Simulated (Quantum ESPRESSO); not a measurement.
Records of electronic-structure calculations.

```
! title: ZrS2 (P-3m1): modes at Γ and the response to a field
! method: DFT LDA, scalar-relativistic, plane waves, PseudoDojo norm-conserving pseudopotentials
! program: Quantum ESPRESSO 7.5
! settings of one run: cutoff 58 Ry, 9×9×4 k-mesh, fixed occupations, response threshold 1.00e-18, field response on, q point (0, 0, 0)
! notes: The field response is not converged in its k mesh. ε∞, the Born charges and what follows from them are probably not converged in the k mesh. Left out of this account: PBE with PseudoDojo NC, since it is gradient-corrected and no frozen-mode check or second program bears its response out. What is said of the levels holds for those shown. These are harmonic frequencies at zero temperature: anharmonic shifts and linewidths and thermal expansion are left out. The relaxation ran at 58 Ry, under the 70 Ry recommended for these files; the stress of so short a basis can leave the cell about one per cent too small. The structure comes from a database and need not be the phase that is stable at ambient conditions.
! space group after relaxation: P-3m1
! volume per atom: 21.0 Å³
! gap on the k-mesh: 0.481 eV
! highest optical zone-centre mode (no LO-TO term): 326.7 cm⁻¹
! lowest optical zone-centre mode: 164.3 cm⁻¹
! highest mode moved by the LO-TO term (probably not converged in the k mesh): 347.4 cm⁻¹
! mean high-frequency dielectric constant (probably not converged in the k mesh): 12.0
! largest Born charge in size (third of the trace) (probably not converged in the k mesh): 5.58 e
! mean static dielectric constant (probably not converged in the k mesh): 39.3
! imaginary optical modes at the zone centre (no q mesh in this session): none
CELL_PARAMETERS angstrom
3.59314 0.00000 0.00000
-1.79657 3.11175 0.00000
0.00000 0.00000 5.63528
ATOMIC_POSITIONS crystal
Zr 0.00000 0.00000 0.00000
S 0.66667 0.33333 0.74220
S 0.33333 0.66667 0.25780
```

Wall times in the study that this comes from, which may hold more runs than are used here (LDA, ZrS2, 3 atoms, cutoff 58 Ry), on shared hosts:

| program | run | k-mesh | hardware | runs | wall time |
| --- | --- | --- | --- | --- | --- |
| Quantum ESPRESSO's pw.x | SCF | 6×6×4 | 4 MPI ranks of Arm Neoverse V2 | 1 | 6.8 s |
| Quantum ESPRESSO's pw.x | cell relaxation | 9×9×4 | 4 MPI ranks of Arm Neoverse V2 | 2 | 1.7 to 2.6 min each |
| Quantum ESPRESSO's pw.x | SCF | 9×9×4 | 4 MPI ranks of Arm Neoverse V2 | 1 | 14 s |
| Quantum ESPRESSO's ph.x | phonons by linear response | 9×9×4 | 4 MPI ranks of Arm Neoverse V2 | 1 | 5.8 min |
| Quantum ESPRESSO's dynmat.x | zone-centre modes, IR and Raman | 9×9×4 | 1 thread of Arm Neoverse V2 | 4 | 0.47 s each |

Each time is that of one step. Some steps read the files of earlier runs, which need not all be listed here.

[Host names and launcher messages were left out of these logs when they were recorded.]

[Logs are printed without paths, hosts, clocks, repeated set-up lines and the standing remarks that a program may print on its own settings, such as how far it seeks lower states.]

[Hosts, paths, dates, database ids (printed as entryN), source tags and the programs' standing remarks are cut or masked in the printed files.]
